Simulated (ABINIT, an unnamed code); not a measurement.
# Ca2H6Ru (Fm-3m): bands and cutoff in G0W0 with ABINIT, part 2 of 2

Aim: raise bands and screening cutoff together for Ca2H6Ru (Fm-3m) and follow gap.

ABINIT 10.8.3; LDA and many-body steps on it, plane waves. Known limits of the many-body steps: not at the basis limit; no spin polarisation; d states lean on the start; no spin-orbit coupling; coarse k mesh.

So far. Step 3 (Screening, 2×2×2 mesh, 39 bands, screening to 62.6 eV): Local fields lower ε∞ by 14 %. On a Γ-centred mesh this coarse the value itself is usually too large, while a short band sum pulls it down. Step 4 (39 bands, 62.6 eV): The gap on the mesh goes from 2.30 eV to 3.65 eV, a correction of +1.35 eV.

### 6. 82 bands, 114.3 eV

This step: G0W0 on LDA, plane waves, norm-conserving pseudopotentials.

Input file run.abi:

```
acell 3*1.0 Angstrom
rprim 
  -0.000000000000 3.596686060000 3.596686060000
  3.596686060000 -0.000000000000 3.596686060000
  3.596686060000 3.596686060000 -0.000000000000
ntypat 3
znucl 20 1 44
natom 9
typat 1 1 2 2 2 2 2 2 3
xred 
  0.750000000000 0.750000000000 0.750000000000
  0.250000000000 0.250000000000 0.250000000000
  0.762900690000 0.762900690000 0.237099310000
  0.237099310000 0.762900690000 0.237099310000
  0.762900690000 0.237099310000 0.237099310000
  0.237099310000 0.237099310000 0.762900690000
  0.762900690000 0.237099310000 0.762900690000
  0.237099310000 0.762900690000 0.762900690000
  0.000000000000 0.000000000000 0.000000000000
pp_dirpath "pseudos"
pseudos "Ca.upf, H.upf, Ru.upf"
ecut 40
ngkpt 2 2 2
nshiftk 1
shiftk 0 0 0
kptopt 1
chksymbreak 0
istwfk *1
occopt 1
irdwfk 1
optdriver 4
nband 82
gwcalctyp 0
ecutsigx 40
symsigma 1
nkptgw 2
kptgw 
  0.5000000000 0.5000000000 0.0000000000
  0.0000000000 0.0000000000 0.0000000000
bdgw 
  20 23
  19 23
ecuteps 4.2
irdscr 1
ppmodel 1
indata_prefix "in"
outdata_prefix "out"
tmpdata_prefix "tmp"
```

Launch:

```bash
$ OMP_NUM_THREADS=1 mpirun -n 4 abinit run.abi > log
```

Numbers of over 12 decimals in the logs are rounded to 6 here.

Output:

```text
.Version 10.8.3 of ABINIT. v10.8.2 released Aug 2026.

 Symmetries : space group Fm -3 m (#225); Bravais cF (face-center cubic)
[... echo of the input left out ...]
== DATASET  1 ==================================================================
-   mpi_nproc: 4, omp_nthreads: 1 (-1 if OMP is not activated)

--- !DatasetInfo
iteration_state: {dtset: 1, }
dimensions: {natom: 9, nkpt: 3, mband: 82, nsppol: 1, nspinor: 1, nspden: 1, mpw: 7640, }
cutoff_energies: {ecut:  40.0, pawecutdg:  -1.0, }
electrons: {nelect:   4.20000000E+01, charge:   0.00000000E+00, occopt:   1.00000000E+00, tsmear:   1.00000000E-02, }

 SIGMA: Calculation of the GW corrections

 Based on a program developped by R.W. Godby, V. Olevano, G. Onida, and L. Reining.
 Incorporated in ABINIT by V. Olevano, G.-M. Rignanese, and M. Torrent.
.Using double precision arithmetic ; gwpc =  8

[... cell and pseudopotentials left out ...]
--------------------------------------------------------------------------------

 ==== K-mesh for the wavefunctions ====
 Number of points in the irreducible wedge :     3
[... list of points left out ...]
 Together with 48 symmetry operations and time-reversal symmetry
 yields     8 points in the full Brillouin Zone.

 ==== Q-mesh for screening function ====
 Number of points in the irreducible wedge :     3
[... list of points left out ...]
 Together with 48 symmetry operations and time-reversal symmetry
 yields     8 points in the full Brillouin Zone.

 vcoul_init : cutoff-mode = AUXILIARY_FUNCTION
 q-points for optical limit:   1
     1)      0.000010    0.000020    0.000030
 setmesh: FFT mesh size selected  =    60x   60x   60
          total number of points  =       216000

 Number of electrons calculated from density =   42.0000; Expected =   42.0000
[...]
number of omega for Sigma on real axis              0
 max omega for Sigma on real axis  [eV]           0.00
 zcut for avoiding poles [eV]                     0.10

 EPSILON^-1 parameters (SCR file):
 dimension of the eps^-1 matrix on file            259
 dimension of the eps^-1 matrix used               259
 number of plane-waves for wavefunctions          7631
 number of bands                                    82
 number of q-points in IBZ                           3
 number of frequencies                               2
 number of real frequencies                          1
 number of imag frequencies                          1

 matrix elements of self-energy operator (all in [eV])

 Perturbative Calculation

--- !SelfEnergy_ee
iteration_state: {dtset: 1, }
kpoint     : [   0.500,    0.500,    0.000, ]
spin       : 1
KS_gap     :    2.300
QP_gap     :    3.533
Delta_QP_KS:    1.233
data: !SigmaeeData |
     Band     E0 <VxcDFT>   SigX SigC(E0)      Z dSigC/dE  Sig(E)    E-E0       E
       20   4.296 -18.712 -21.911   3.869   0.781  -0.281 -18.189   0.523   4.819
       21   4.296 -18.712 -21.911   3.869   0.781  -0.281 -18.189   0.523   4.819
       22   6.595 -15.238 -10.103  -2.984   0.816  -0.225 -13.482   1.756   8.351
[...]
--- !SelfEnergy_ee
iteration_state: {dtset: 1, }
kpoint     : [   0.000,    0.000,    0.000, ]
spin       : 1
KS_gap     :    4.198
QP_gap     :    6.061
Delta_QP_KS:    1.863
data: !SigmaeeData |
     Band     E0 <VxcDFT>   SigX SigC(E0)      Z dSigC/dE  Sig(E)    E-E0       E
[...]
22   8.367 -15.564  -8.951  -3.790   0.811  -0.233 -13.275   2.290  10.656
       23   8.367 -15.564  -8.951  -3.790   0.811  -0.233 -13.275   2.290  10.656

== END DATASET(S) ==============================================================
================================================================================

 -outvars: echo values of variables after computation  --------
           etotal      0.0000000000E+00
            nband          82
             nkpt           3
          spgroup         225
 [... the other variables as echoed above ...]

 Calculation completed.
```

Numbers from this step:

```yaml
g0w0_gap_on_the_points_computed: 3.532 eV
starting_gap_on_the_mesh: 2.299 eV
k_of_the_valence_top: 0.5, 0.5, 0
k_of_the_conduction_bottom: 0.5, 0.5, 0
z_at_the_valence_top: 0.781
z_at_the_conduction_bottom: 0.816
least_direct_g0w0_gap_on_the_computed_points: 3.532 eV
```

Against G0W0 in ABINIT (2×2×2 mesh, 39 bands, screening to 62.6 eV, Godby-Needs plasmon pole), the gap moves by −0.115 eV.

### 7. Screening, 2×2×2 mesh, 172 bands, screening to 176.9 eV

This step: RPA screening on LDA, plane waves, norm-conserving pseudopotentials.

run.abi, as its differences from that of step 6:

```diff
@@ -30,17 +30,8 @@
 irdwfk 1
-optdriver 4
-nband 82
-gwcalctyp 0
-ecutsigx 40
-symsigma 1
-nkptgw 2
-kptgw 
-  0.5000000000 0.5000000000 0.0000000000
-  0.0000000000 0.0000000000 0.0000000000
-bdgw 
-  20 23
-  19 23
-ecuteps 4.2
-irdscr 1
-ppmodel 1
+optdriver 3
+nband 172
+ecuteps 6.5
+inclvkb 2
+awtr 1
+symchi 1
 indata_prefix "in"
```

Output:

```text
.Version 10.8.3 of ABINIT. v10.8.2 released Aug 2026.

 Symmetries : space group Fm -3 m (#225); Bravais cF (face-center cubic)
[... echo of the input left out ...]
== DATASET  1 ==================================================================
-   mpi_nproc: 4, omp_nthreads: 1 (-1 if OMP is not activated)

--- !DatasetInfo
iteration_state: {dtset: 1, }
dimensions: {natom: 9, nkpt: 3, mband: 172, nsppol: 1, nspinor: 1, nspden: 1, mpw: 7640, }
cutoff_energies: {ecut:  40.0, pawecutdg:  -1.0, }
[...]
--------------------------------------------------------------------------------
[... chi0 elements left out ...]
 For q-point:  0.000010 0.000020 0.000030
  dielectric constant =   5.1081
  dielectric constant without local fields =   6.1288

  Average fulfillment of the sum rule on Im[epsilon] for q-point    1 :     70.27  [%]
[... wings left out ...]
  q-point number  2        q = ( 0.500000, 0.000000, 0.000000) [r.l.u.]
--------------------------------------------------------------------------------
[... chi0 elements left out ...]
  Average fulfillment of the sum rule on Im[epsilon] for q-point    2 :     74.64  [%]

 [... 1 further q-points ...]
```

Numbers from this step:

- ε∞ with local fields, on this mesh, along the program's q direction: 5.108
- the same without local fields: 6.129
- plasma frequency: 24.95 eV
- plane waves in the screening matrix: 531

### 8. 172 bands, 176.9 eV

This step: G0W0 on LDA, plane waves, norm-conserving pseudopotentials.

run.abi, as its differences from that of step 7:

```diff
@@ -30,8 +30,17 @@
 irdwfk 1
-optdriver 3
+optdriver 4
 nband 172
+gwcalctyp 0
+ecutsigx 40
+symsigma 1
+nkptgw 2
+kptgw 
+  0.5000000000 0.5000000000 0.0000000000
+  0.0000000000 0.0000000000 0.0000000000
+bdgw 
+  20 23
+  19 23
 ecuteps 6.5
-inclvkb 2
-awtr 1
-symchi 1
+irdscr 1
+ppmodel 1
 indata_prefix "in"
```

Output:

```text
.Version 10.8.3 of ABINIT. v10.8.2 released Aug 2026.

 Symmetries : space group Fm -3 m (#225); Bravais cF (face-center cubic)
[... echo of the input left out ...]
== DATASET  1 ==================================================================
-   mpi_nproc: 4, omp_nthreads: 1 (-1 if OMP is not activated)

--- !DatasetInfo
iteration_state: {dtset: 1, }
dimensions: {natom: 9, nkpt: 3, mband: 172, nsppol: 1, nspinor: 1, nspden: 1, mpw: 7640, }
cutoff_energies: {ecut:  40.0, pawecutdg:  -1.0, }
[...]
Band     E0 <VxcDFT>   SigX SigC(E0)      Z dSigC/dE  Sig(E)    E-E0       E
[...]
22   8.367 -15.564  -8.951  -4.260   0.806  -0.240 -13.667   1.897  10.264
       23   8.367 -15.564  -8.951  -4.260   0.806  -0.240 -13.667   1.897  10.264

== END DATASET(S) ==============================================================
================================================================================

 -outvars: echo values of variables after computation  --------
           etotal      0.0000000000E+00
            nband         172
             nkpt           3
          spgroup         225
 [... the other variables as echoed above ...]

 Calculation completed.
```

This step gave:

* G0W0 gap on the points computed: 3.550 eV
* starting gap on the mesh: 2.299 eV
* k of the valence top: 0.5, 0.5, 0
* k of the conduction bottom: 0.5, 0.5, 0
* least direct G0W0 gap on the computed points: 3.550 eV

Against G0W0 in ABINIT (2×2×2 mesh, 82 bands, screening to 114.3 eV, Godby-Needs plasmon pole), the gap moves by +0.018 eV.

### 9. Side by side

```csv
run,mesh,bands,screening cutoff (eV),DFT gap (eV),gap on the mesh (eV),direct (eV),ε∞ used
"39 bands, 62.6 eV",2×2×2,39,62.6,2.299,3.647,3.647,5.05
"82 bands, 114.3 eV",2×2×2,82,114.3,2.299,3.532,3.532,5.10
"172 bands, 176.9 eV",2×2×2,172,176.9,2.299,3.550,3.550,5.11
```

### 10. What came out

```yaml
39_bands_62p6_ev: 3.647 eV
82_bands_114p3_ev: 3.532 eV
172_bands_176p9_ev: 3.550 eV
known_limits: not at the basis limit; no spin polarisation; d states lean on the start; no spin-orbit coupling; coarse k mesh
```

**Reading.** From the first rung to the last the gap moves by −0.10 eV. The gap turns back along the series, so no limit is drawn from it. In the G0W0 runs levels were corrected at 2 k points alone, so a gap called «on the mesh» is the least over those, and an edge elsewhere would be missed. The 2×2×2 mesh is coarse for this cell, which bears on the long-range parts of exchange and screening. The runs have no spin polarisation. For a closed low-spin shell that is the natural state; where a d or f shell is open it is a constraint, and the gap is then not the crystal's own. With d states at the gap, one-shot GW leans hard on its start. The many-body steps are scalar-relativistic: spin-orbit coupling is not in them.

[Paths, hosts, dates, memory and timing lines, banners, echoed tables and standing remarks are left out of the program output.]

[Logs are printed without paths, hosts, clocks, repeated set-up lines and the standing remarks that a program may print on its own settings, such as how far it seeks lower states.]

[Runs of the session that timed out or met a known fault of the program may be left out.]

[Hosts, paths, dates, database ids (printed as entryN), source tags and the programs' standing remarks are cut or masked in the printed files.]

[G0W0 gaps are taken among the corrected bands and points alone; a level outside them can change the order at an edge.]

[Where the unnamed code stands beside ABINIT at settings called matched, ABINIT's density can come from a denser mesh and the files from another edition; pairs whose starting gaps differed by over 0.03 eV were left out, so agreement reads better than it is.]
